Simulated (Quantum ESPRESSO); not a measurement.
Consider SrAs2O6 (P-31m).

```xyz
9
Lattice="4.8785 0.0000 0.0000 -2.4393 4.2249 0.0000 0.0000 0.0000 5.4511" Properties=species:S:1:pos:R:3 pbc="T T T"
Sr    0.0000    0.0000    0.0000
As    2.4393    1.4083    2.7255
As    0.0000    2.8166    2.7255
O     3.0073    0.0000    3.7645
O     1.8712    0.0000    1.6866
O     1.5037    2.6044    1.6866
O     0.9356    1.6205    3.7645
O    -0.9356    1.6205    1.6866
O    -1.5037    2.6044    3.7645
```

Absorber: atom 2, with 6 O at 1.84 Å (distorted octahedral, site symmetry 32). Method: Quantum ESPRESSO XSpectra, LDA, full core hole (charged cell), 9-atom cell with 4.9 Å between holes, 4×4×4 k points, dipole transitions, Lorentzian half width 1.07 eV up to 4 eV, rising linearly to 1.75 eV at 25 eV (not a setting of the program: the run's 0.4 eV curve was folded afterwards with a further Lorentzian).

What does the As K edge look like?

Main maxima up to 30 eV above the zero (height): 5.2 eV (3.59) and 29.2 eV (0.58). A K edge sees empty p states on the absorber. 

The As K spectrum (energy from the lowest empty level; intensity scaled to a mean of 1 over the first 20 eV; folded afterwards to Lorentzian half width 1.07 eV up to 4 eV, rising linearly to 1.75 eV at 25 eV; the points at xe0, where the cut of filled states can leave a spike, are interpolated; polarised curves are means over the symmetry-equivalent atoms):

```
E (eV)  isotropic  ε ⊥ c  ε ∥ c
  -2.0       0.12   0.12   0.13
  -1.0       0.16   0.16   0.16
   0.0       0.22   0.22   0.23
   1.0       0.32   0.32   0.33
   2.0       0.52   0.51   0.55
   3.0       0.99   0.95   1.07
   4.0       2.18   2.07   2.41
   5.0       3.52   3.49   3.57
   6.0       2.99   3.19   2.60
   7.0       1.96   2.10   1.67
   8.0       1.38   1.34   1.44
   9.0       1.11   0.98   1.37
  10.0       0.82   0.72   1.01
  11.0       0.60   0.58   0.62
  12.0       0.51   0.54   0.44
  13.0       0.45   0.49   0.35
  14.0       0.40   0.44   0.33
  15.0       0.39   0.42   0.32
  16.0       0.41   0.44   0.35
  17.0       0.41   0.41   0.39
  18.0       0.38   0.37   0.41
  19.0       0.36   0.34   0.41
  20.0       0.36   0.34   0.40
  21.0       0.36   0.35   0.39
  22.0       0.37   0.35   0.39
  23.0       0.37   0.37   0.39
  24.0       0.39   0.39   0.39
  25.0       0.41   0.42   0.40
  26.0       0.44   0.45   0.40
  27.0       0.48   0.51   0.42
  28.0       0.54   0.57   0.46
  29.0       0.58   0.61   0.52
  30.0       0.56   0.58   0.53
  31.0       0.51   0.51   0.51
  32.0       0.44   0.44   0.45
```

The holes are only 4.9 Å apart, so the shape is probably not converged with cell size; no larger cell was run here. The structure is a computed Materials Project entry and may be a hypothetical form.

Wall times of the underlying runs (LDA, SrAs2O6, 9 atoms, cutoff 47 Ry), all on 4 MPI ranks of Intel Xeon Platinum 8488C (Sapphire Rapids), shared host:

| program | run | k-mesh | core hole | wall time |
| --- | --- | --- | --- | --- |
| Quantum ESPRESSO's pw.x | SCF | 6×6×5 | – | 57 s |
| Quantum ESPRESSO's pw.x | SCF | 4×4×4 | FCH | 19 s |
| Quantum ESPRESSO's xspectra.x | absorption spectrum | 4×4×4 | FCH | 54 s |

Each time is that of one step. Some steps read the files of earlier runs, which need not all be listed here.

[Banner, clock and machine lines of the logs are left out without a mark of their own.]

[Logs are printed without paths, hosts, clocks, repeated set-up lines and the standing remarks that a program may print on its own settings, such as how far it seeks lower states.]

[Hosts, paths, dates, database ids (printed as entryN), source tags and the programs' standing remarks are cut or masked in the printed files.]

[Lists of maxima count a maximum above −3 eV only where it reaches 4 % of the highest in the window and stands out from its surroundings by 2 % of it (1.5 % where it reaches 55 %); shoulders and weaker maxima are passed over, and of the rest the first, up to two pre-edge ones and the few strongest are named.]

[This study's Quantum ESPRESSO runs used version 7.5.]
